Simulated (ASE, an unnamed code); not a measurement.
**Molecular dynamics of Pmmn (COD entry) TiNCl, displaced supercell (72 atoms)**

How do the atoms of Pmmn (COD entry) TiNCl, displaced supercell (72 atoms) move, and what local order do they keep?

Program: the unnamed code. Level of theory: Kohn-Sham DFT, PBEsol, PAW (set soft_2), plane waves. Results are calculated unless marked as measured.

Report form: the programs' logs are mostly left out.

### 1. Starting point

The cell holds 72 atoms: 24 Ti, 24 N and 24 Cl. Its edges and angles: a = 13.553 Å, b = 12.283 Å, c = 7.803 Å, α = 90.0°, β = 90.0°, γ = 90.0°. It derives from TiNCl (Pmmn, COD entry), repeated 4×3×1. Pmmn (COD entry) TiNCl (cell 3.258, 3.937, 7.803, 90, 90, 90), 4 x 3 x 1 conventional cells, biaxial (x, y) strain +4 %; every coordinate displaced by a Gaussian of 0.03 Å.

Limits known from the start: Only the Γ point is sampled, in a cell whose shortest periodic width is 8 Å.

### 2. Single point at the start

The forces at the start show how far the geometry lies from a minimum of this functional.

input.yaml reads:

```yaml
crystal:
  lattice:
    - [13.55328, 0.0, 0.0]
    - [0.0, 12.28344, 0.0]
    - [0.0, 0.0, 7.803]
  atoms:
    - { symbol: Ti, position: [0.99727, 0.16959, 0.10241] }
    - { symbol: Ti, position: [0.12908, 0.99968, 0.89691] }
    - { symbol: "N", position: [0.1251, 0.16151, 0.94979] }
    - { symbol: "N", position: [0.00226, 0.99961, 0.05054] }
    [... 62 atom lines left out ...]
    - { symbol: Ti, position: [0.75147, 0.83509, 0.10162] }
    - { symbol: Ti, position: [0.87547, 0.6641, 0.90511] }
    - { symbol: "N", position: [0.87558, 0.83104, 0.94663] }
    - { symbol: "N", position: [0.74799, 0.66896, 0.04727] }
    - { symbol: Cl, position: [0.87376, 0.82784, 0.33168] }
    - { symbol: Cl, position: [0.75009, 0.66499, 0.67115] }
kpoints:
  mp_grid: { grid: [1, 1, 1] }
hamiltonian:
  xc: pbesol
scf:
  occupations: { method: fixed }
output:
  forces: true
```

Launch:

```bash
dft run input.yaml --threads 4 --pin off --max-ram 8192MiB --backend cpu --events-out ev --progress --plain --runs-dir out
```

Wall time 13 s (4 threads of Arm Neoverse V2, shared host); peak memory 1.5 GiB.

Numbers from this run:

| Quantity | Value |
| --- | --- |
| free energy | -94027.9744 eV |
| free energy per atom | -1305.9441 eV/atom |
| SCF cycles | 13 |
| r.m.s. force component | 0.5751 eV/Å |
| longest force | 2.255 eV/Å |
| Fermi energy | 5.561 eV |

The r.m.s. force component of 0.58 eV/Å sets the starting point.

Length of the force by element:

```csv
element,coordination,atoms,mean length of the force (eV/Å),spread,least,most
Cl,all,24,0.325,0.152,0.0601,0.629
N,all,24,0.783,0.276,0.322,1.52
Ti,all,24,1.41,0.416,0.464,2.26
```

### 3. Dynamics at 400 K

A Nosé–Hoover thermostat steers the temperature while disturbing the dynamics little. The time step is 1.0 fs.

Changes to input.yaml since step 2:

```diff
@@ -15 +15,8 @@
   forces: true
+md:
+  timestep: 1.0
+  n_steps: 250
+  ensemble: nvt_nose_hoover
+  temperature: 400
+  initial_velocities: maxwell_boltzmann
+  seed: 9710
```

Wall time 28 min (4 threads); peak memory 1.8 GiB.

The program notes that it switched symmetry off.

Rows from the run:

```csv
time (fs),T (K),potential (meV/atom),conserved (meV/atom)
0.0,400,0.0,0.00
17.0,380,2.6,0.01
33.0,323,10.0,0.02
50.0,338,8.6,0.00
67.0,313,12.7,0.00
83.0,246,22.7,0.03
100.0,456,-1.6,-0.01
117.0,362,12.9,0.02
133.0,382,12.4,0.01
150.0,328,20.8,0.02
167.0,392,14.0,0.01
183.0,377,17.0,0.02
200.0,492,3.2,0.00
217.0,381,17.8,0.03
233.0,380,18.2,0.02
250.0,386,17.8,0.02
```

Mean square displacement from the first frame to the last: Ti 0.029 Å², N 0.016 Å², Cl 0.069 Å².

Mean square displacement against time lag:

```csv
time lag (fs),Cl (Å²),N (Å²),Ti (Å²)
1.0,2.2e-5,8.0e-5,1.7e-5
6.0,7.9e-4,0.00281,6.2e-4
11.0,0.00263,0.00881,0.00201
16.0,0.00547,0.0167,0.00407
21.0,0.00920,0.0246,0.00661
26.0,0.0137,0.0311,0.00943
32.0,0.0199,0.0355,0.0129
37.0,0.0255,0.0360,0.0156
42.0,0.0315,0.0341,0.0182
47.0,0.0375,0.0310,0.0204
52.0,0.0436,0.0276,0.0223
57.0,0.0495,0.0246,0.0240
63.0,0.0562,0.0224,0.0256
68.0,0.0613,0.0217,0.0268
73.0,0.0660,0.0218,0.0277
78.0,0.0702,0.0226,0.0286
83.0,0.0739,0.0236,0.0293
88.0,0.0770,0.0249,0.0300
94.0,0.0801,0.0267,0.0308
99.0,0.0822,0.0282,0.0314
104.0,0.0839,0.0298,0.0321
109.0,0.0853,0.0310,0.0326
114.0,0.0863,0.0316,0.0331
119.0,0.0870,0.0314,0.0334
125.0,0.0874,0.0299,0.0336
```

Over the second half of 250 fs the temperature averages 389 K with swings of 41 K r.m.s. The conserved energy stays within 0.044 meV/atom, peak to peak. From first frame to last Cl has the largest mean square displacement, 0.069 Å² at the end; the farthest move is 0.43 Å. The run spans 0.25 ps, too short for its means to be equilibrium values.

### 4. Structure statistics late in the run

The g(r) is a mean over the second half; what follows it is taken at the last frame.

Bonds before and after, by the cutoffs listed below:

```csv
pair,bonds before,bonds after,mean before (Å),mean after (Å),spread before (Å),spread after (Å)
Cl-Ti,48,48,2.471,2.461,0.047,0.157
N-Ti,96,96,2.071,2.038,0.044,0.109
```

Density 2.99 g/cm³, 18.04 Å³ an atom.

Mean of 14 frames. g(r), total and by pair (bins of 0.2 Å):

```csv
r (Å),total,Cl-Cl,Cl-N,Cl-Ti,N-N,N-Ti,Ti-Ti
1.70,0.03,0.00,0.00,0.00,0.00,0.12,0.00
1.90,1.67,0.00,0.00,0.00,0.00,7.49,0.00
2.10,2.67,0.00,0.00,0.00,0.00,12.01,0.00
2.30,0.73,0.00,0.00,2.19,0.00,1.09,0.00
2.50,0.75,0.00,0.00,3.25,0.22,0.01,0.00
2.70,1.20,0.00,0.25,1.39,7.53,0.00,0.00
2.90,1.31,0.00,1.81,0.12,3.49,0.00,4.44
3.10,0.76,0.15,0.79,0.00,0.08,0.00,5.02
3.30,1.35,2.08,2.92,0.00,2.02,0.00,2.23
3.50,1.44,2.31,3.59,0.09,1.68,0.00,1.57
3.70,0.70,2.52,0.53,1.07,0.01,0.27,0.01
3.90,1.39,2.71,0.01,1.53,0.27,2.96,0.48
4.10,1.14,1.55,0.03,0.24,2.01,2.18,1.80
4.30,0.35,0.77,0.64,0.02,0.29,0.27,0.27
4.50,0.93,0.18,1.20,0.37,0.00,2.55,0.02
4.70,0.85,0.02,0.54,1.94,0.00,1.35,0.00
4.90,0.94,0.17,1.30,2.78,0.00,0.09,0.00
5.10,1.17,0.94,0.96,2.79,0.25,0.78,0.29
5.30,1.14,0.90,0.09,1.55,2.48,0.69,2.19
5.50,0.72,1.29,0.07,0.59,2.56,0.07,1.15
5.70,0.75,1.69,0.82,0.39,0.58,0.00,2.06
5.90,0.95,1.25,2.79,0.77,0.00,0.06,0.05
6.10,1.29,0.96,2.99,1.56,0.02,0.76,0.00
6.30,0.91,0.73,1.92,0.95,0.89,0.34,0.16
6.50,0.84,0.24,1.15,0.36,1.16,0.85,1.48
6.70,0.92,0.68,0.89,0.92,0.59,1.08,1.21
6.90,1.14,1.34,0.69,0.96,0.38,1.87,1.42
7.10,0.88,0.54,0.75,0.58,0.00,2.13,0.49
```

Bonds by pair of elements; cutoffs follow the first minimum of g(r), held within bounds set by covalent radii, and pairs that aren't listed don't count as bonded:

```csv
pair A-B,cutoff (Å),bonds,mean length (Å),spread (Å),shortest (Å),B about A,A about B
Cl-Ti,3.23,48,2.46,0.157,2.20,2,2
N-Ti,2.7,96,2.04,0.109,1.78,4,4
```

How many atoms have how many bonded neighbours:

```csv
element,mean,2,4,6
Cl,2,24,0,0
N,4,0,24,0
Ti,6,0,0,24
```

Bond angles, per cent of each kind in bins of 5°:

```csv
angle (°),Cl-Ti-N,N-Ti-N,Ti-N-Ti,Cl-Ti-Cl,Ti-Cl-Ti
65–70,1.0,0.0,0.0,0.0,0.0
70–75,8.3,0.0,0.0,0.0,0.0
75–80,5.7,5.6,0.0,0.0,0.0
80–85,6.8,26.4,0.0,20.8,25.0
85–90,8.8,25.7,11.1,58.3,62.5
90–95,13.5,9.0,26.4,20.8,8.3
95–100,19.3,0.0,22.2,0.0,4.2
100–105,10.4,0.0,6.9,0.0,0.0
105–110,1.0,0.0,0.0,0.0,0.0
110–115,0.0,5.6,7.6,0.0,0.0
115–120,0.0,9.7,7.6,0.0,0.0
120–125,0.0,1.4,1.4,0.0,0.0
125–130,0.0,0.0,0.0,0.0,0.0
130–135,0.0,0.0,0.0,0.0,0.0
135–140,0.0,0.0,0.0,0.0,0.0
140–145,0.0,0.0,0.0,0.0,0.0
145–150,0.0,0.0,0.0,0.0,0.0
150–155,1.6,0.7,1.4,0.0,0.0
155–160,4.7,3.5,4.2,0.0,0.0
160–165,5.2,9.0,6.9,0.0,0.0
165–170,6.8,2.8,4.2,0.0,0.0
170–175,6.8,0.7,0.0,0.0,0.0
```

Bond angles (no mean is given where the spread exceeds 20°):

```csv
angle,count,mean (°),spread (°)
Cl-Ti-N,192,-,-
N-Ti-N,144,-,-
Ti-N-Ti,144,-,-
Cl-Ti-Cl,24,87,3.2
Ti-Cl-Ti,24,86.9,3
```

For some of the pairs, g(r) has its first main peak near 2.37 Å (Cl-Ti), 2.78 Å (N-N), 2.03 Å (N-Ti) and 2.97 Å (Ti-Ti). Counting bonds as in the table, all Cl atoms have 2, all N atoms have 4 and all Ti atoms have 6 bonded neighbours.

### 5. Single point at the last frame

The last frame is solved again with fuller output, to read the electronic structure of a thermally displaced geometry.

input.yaml reads:

```yaml
crystal:
  lattice:
    - [13.55328, 0.0, 0.0]
    - [0.0, 12.28344, 0.0]
    - [0.0, 0.0, 7.803]
  atoms:
    - { symbol: Ti, position: [0.00457, 0.16363, 0.08818] }
    - { symbol: Ti, position: [0.12809, 0.00782, 0.91721] }
    - { symbol: "N", position: [0.11814, 0.16985, 0.9467] }
    - { symbol: "N", position: [0.99519, 0.00384, 0.03137] }
    [... 62 atom lines left out ...]
    - { symbol: Ti, position: [0.76191, 0.84294, 0.09335] }
    - { symbol: Ti, position: [0.88373, 0.66892, 0.91169] }
    - { symbol: "N", position: [0.87639, 0.83039, 0.95792] }
    - { symbol: "N", position: [0.74918, 0.66738, 0.04632] }
    - { symbol: Cl, position: [0.85985, 0.85954, 0.32787] }
    - { symbol: Cl, position: [0.74932, 0.68026, 0.67838] }
kpoints:
  mp_grid: { grid: [1, 1, 1] }
hamiltonian:
  xc: pbesol
scf:
  occupations: { method: fixed }
output:
  forces: true
  stress: true
  populations: intrinsic
  dos:
    method: { smearing: { sigma: 0.08 } }
    de: 0.1
    projected: { site_lists: { Cl: [Cl], "N": ["N"], Ti: [Ti] } }
  eigenvalues: true
  write_density: true
  write_potential: true
  volumetric_format: npy
  elf: true
```

Wall time 21 s (4 threads); peak memory 1.6 GiB; 79 s of CPU time.

Read from the output:

```
free energy                                      : -94026.6931 eV
free energy per atom                             : -1305.9263 eV/atom
SCF cycles                                       : 13
pressure                                         : -2.681 GPa
r.m.s. force component                           : 0.7446 eV/Å
longest force                                    : 3.281 eV/Å
Fermi energy                                     : 4.733 eV
gap (highest filled to lowest empty level) : 1.671 eV
```

Length of the force by element:

```csv
element,coordination,atoms,mean length of the force (eV/Å),spread,least,most
Cl,all,24,0.811,0.502,0.239,1.97
N,all,24,1.31,0.667,0.239,3.28
Ti,all,24,1.26,0.586,0.185,2.30
```

Intrinsic-atomic-orbital charges by element:

```csv
element,coordination,atoms,mean charge (e),spread,least,most
Cl,all,24,-0.298,0.0186,-0.332,-0.262
N,all,24,-0.725,0.0164,-0.755,-0.68
Ti,all,24,1.02,0.0184,0.987,1.07
```

States in the cell by windows of 1 eV, zero at the Fermi level; the larger projections on atomic orbitals stand beside the total:

```csv
from (eV),to (eV),total,Ti d,Cl p,N p,N s,Cl s
-14,-13,41.1,1.4,0.2,0.2,3.1,33.5
-13,-12,38.9,4.8,0.1,0.2,28.0,2.7
-12,-11,4.6,0.6,0.0,0.0,3.7,0.1
-11,-5,0.0,0.0,0.0,0.0,0.0,0.0
-5,-4,21.7,5.2,2.8,11.0,0.1,0.2
-4,-3,74.1,17.1,26.9,26.6,0.5,0.5
-3,-2,68.6,15.1,32.6,18.1,0.4,0.5
-2,-1,66.4,9.0,40.9,14.9,0.3,0.1
-1,0,56.1,7.3,24.6,23.0,0.4,0.0
0,1,1.1,0.4,0.0,0.6,0.0,0.0
1,2,3.6,2.7,0.1,0.7,0.0,0.0
2,3,70.2,59.9,3.7,5.0,0.2,0.2
```

The curve was stored every 0.10 eV, coarse against its broadening of 0.08 eV, so these counts are rough.

With fixed occupations the program's Fermi level is the highest filled level; weight inside the gap is the broadening of levels at its edges.

Between -26 and -14 eV lie 11 more states.

The stored curve holds about 384 of the 576 electrons; the rest, give or take the few that broadening carries across the Fermi level, lie in deeper levels below its range.

The levels nearest the highest filled one (over half full), pooled over k-points and spins:

```csv
level less the highest filled one (eV),occupation
-0.400,2
-0.364,2
-0.314,2
-0.307,2
-0.224,2
0,2
1.67,0
1.99,0
2.04,0
2.12,0
2.13,0
2.16,0
```

ELF in the ac plane at fractional y = 0.001, with atoms of Ti and N and Cl within 0.2 Å of it. It is the smooth field of the valence electrons, not physical close to the nuclei.

Values, 11 rows by 16 columns, each cell a mean:
```
0.57 0.43 0.42 0.40 0.45 0.43 0.42 0.53 0.53 0.44 0.46 0.47 0.57 0.43 0.40 0.52
0.31 0.39 0.47 0.30 0.33 0.42 0.48 0.24 0.27 0.42 0.47 0.27 0.32 0.38 0.47 0.28
0.78 0.42 0.30 0.78 0.78 0.39 0.25 0.75 0.78 0.41 0.26 0.76 0.78 0.45 0.28 0.77
0.67 0.53 0.39 0.74 0.69 0.53 0.37 0.76 0.63 0.59 0.33 0.78 0.69 0.56 0.37 0.74
0.84 0.34 0.24 0.82 0.83 0.32 0.23 0.82 0.85 0.43 0.18 0.79 0.84 0.34 0.22 0.81
0.32 0.04 0.03 0.30 0.30 0.04 0.03 0.36 0.44 0.09 0.02 0.27 0.28 0.04 0.02 0.27
0.01 0.01 0.01 0.00 0.00 0.01 0.01 0.01 0.01 0.00 0.00 0.00 0.01 0.02 0.02 0.01
0.01 0.01 0.01 0.01 0.01 0.01 0.01 0.01 0.01 0.01 0.01 0.01 0.01 0.03 0.03 0.01
0.20 0.03 0.05 0.36 0.38 0.05 0.03 0.27 0.27 0.03 0.02 0.23 0.24 0.04 0.03 0.17
0.73 0.24 0.25 0.74 0.74 0.32 0.27 0.74 0.75 0.24 0.16 0.71 0.74 0.30 0.18 0.71
0.59 0.33 0.30 0.65 0.62 0.33 0.31 0.58 0.65 0.29 0.21 0.67 0.52 0.39 0.29 0.61
```
Columns run along a (13.6 Å), rows up along c (7.8 Å). Atoms in or near the plane, at fractional coordinates: Ti at (0.13, 0.92), N at (0.00, 0.03), Cl at (0.00, 0.69), Ti at (0.38, 0.91), N at (0.25, 0.06), Cl at (0.25, 0.69), Ti at (0.63, 0.90), N at (0.49, 0.04), Cl at (0.50, 0.67), Ti at (0.88, 0.92), N at (0.75, 0.04), Cl at (0.75, 0.69).

Electrostatic potential energy in the ac plane at fractional y = 0.001, with atoms of Ti and N and Cl within 0.2 Å of it. With pseudopotentials it is smooth inside the atoms' cores, unlike the true potential.

Ten even steps from '0' (-47 eV) to '9' (12 eV), each cell a mean:
```
46742236878863224656874223675576322464
88632225899852223789863222588885222368
98742236899853224789873222589986322478
88864467888875346888885334788887544688
46888887534788778765688777864478878874
02699986101489998510268888730037999840
01699995100389998400158999720037999830
13799997312689998510269999841258999851
67999999767899999854689999986789999986
99999999999999999999999999999999999999
99999999999999999999999999999999999999
99999999999999999999999999999999999999
99999999999999999999999999999999999999
99999999999999999999999999999999999999
99999999999999999999999999999999999999
99999999999999999999999999999999999999
99999999999999999999999999999999999999
99999999878999999989999999999999999999
57999998412799999734899999974479999985
04888887100688888300588888830048888850
03764467412786556300587656730047645640
```
Columns run along a (13.6 Å; values clipped at the 3rd and 97th percentile), rows up along c (7.8 Å). Atoms in or near the plane, at fractional coordinates: Ti at (0.13, 0.92), N at (0.00, 0.03), Cl at (0.00, 0.69), Ti at (0.38, 0.91), N at (0.25, 0.06), Cl at (0.25, 0.69), Ti at (0.63, 0.90), N at (0.49, 0.04), Cl at (0.50, 0.67), Ti at (0.88, 0.92), N at (0.75, 0.04), Cl at (0.75, 0.69).

Mean intrinsic-atomic-orbital charges: Cl -0.30, N -0.72, Ti +1.02 e.

A closer look about Ti26, picked at random: 11 atoms, nearest first, numbered in the order of the input, with positions taken from that point.

```csv
atom,x,y,z,distance (Å),bonds,intrinsic-atomic-orbital charge (e),Fx,Fy,Fz (eV/Å)
Ti26,0.00,0.00,0.00,0.00,6,0.99,-2.13,0.26,-0.14
N46,1.49,0.05,1.00,1.79,4,-0.69,2.27,-0.48,1.20
N21,-0.12,-1.96,0.29,1.98,4,-0.72,-0.23,0.00,-0.07
N28,-1.87,0.04,1.07,2.16,4,-0.73,0.72,0.18,-0.23
N27,-0.01,2.15,0.38,2.19,4,-0.74,-1.30,-0.23,-0.86
Cl48,1.28,-0.08,-1.79,2.20,2,-0.27,0.91,0.04,-1.49
Cl30,-2.03,0.04,-1.85,2.74,2,-0.29,0.42,0.04,-0.74
Ti37,1.68,-1.95,1.36,2.91,6,1.02,-1.99,-1.07,0.41
Ti43,1.75,2.02,1.30,2.97,6,1.01,-0.79,1.15,-0.32
Ti25,-1.68,2.07,1.34,2.98,6,1.02,0.12,-0.14,-0.03
Ti19,-1.73,-1.98,1.40,2.98,6,1.04,-0.09,-0.37,-0.46
```

The column of bonds counts only the pairs Cl-Ti within 3.23 Å, N-Ti within 2.70 Å; other neighbours, such as metal atoms beside each other in a compound, aren't counted, and periodic images can show an atom twice.

### 6. Outcome

```
mean temperature, second half                                : 389.3 K
temperature swing, second half                               : 40.76 K
slope of the conserved energy against time, by least squares : 0.0533 meV/atom/ps
free energy per atom                                         : -1305.9263 eV/atom
density                                                      : 2.986 g/cm³
pressure                                                     : -2.681 GPa
r.m.s. force component                                       : 0.7446 eV/Å
gap (highest filled to lowest empty level)             : 1.671 eV
wall time of the 3 DFT runs                                  : 29 min
```

In words: Over the second half of 250 fs the temperature averages 389 K with swings of 41 K r.m.s. The conserved energy stays within 0.044 meV/atom, peak to peak. The run spans 0.25 ps, too short for its means to be equilibrium values. Counting bonds as in the table, all Cl atoms have 2, all N atoms have 4 and all Ti atoms have 6 bonded neighbours. Between filled and empty levels lie 1.67 eV at Γ alone; the mesh holds the band edges only if they fold onto it, so the gap at this level can be narrower or closed, while semilocal functionals tend to narrow gaps against experiment.

**Limits.** The stress is far from hydrostatic: its diagonal is -5.0, -8.7, 5.6 GPa, compression counted positive. The pressure of -2.7 GPa is that of one thermal frame at a volume set beforehand, without the kinetic term.

[Logs are printed without paths, hosts, clocks, repeated set-up lines and the standing remarks that a program may print on its own settings, such as how far it seeks lower states.]

[Hosts, paths, dates, database ids (printed as entryN), source tags and the programs' standing remarks are cut or masked in the printed files.]
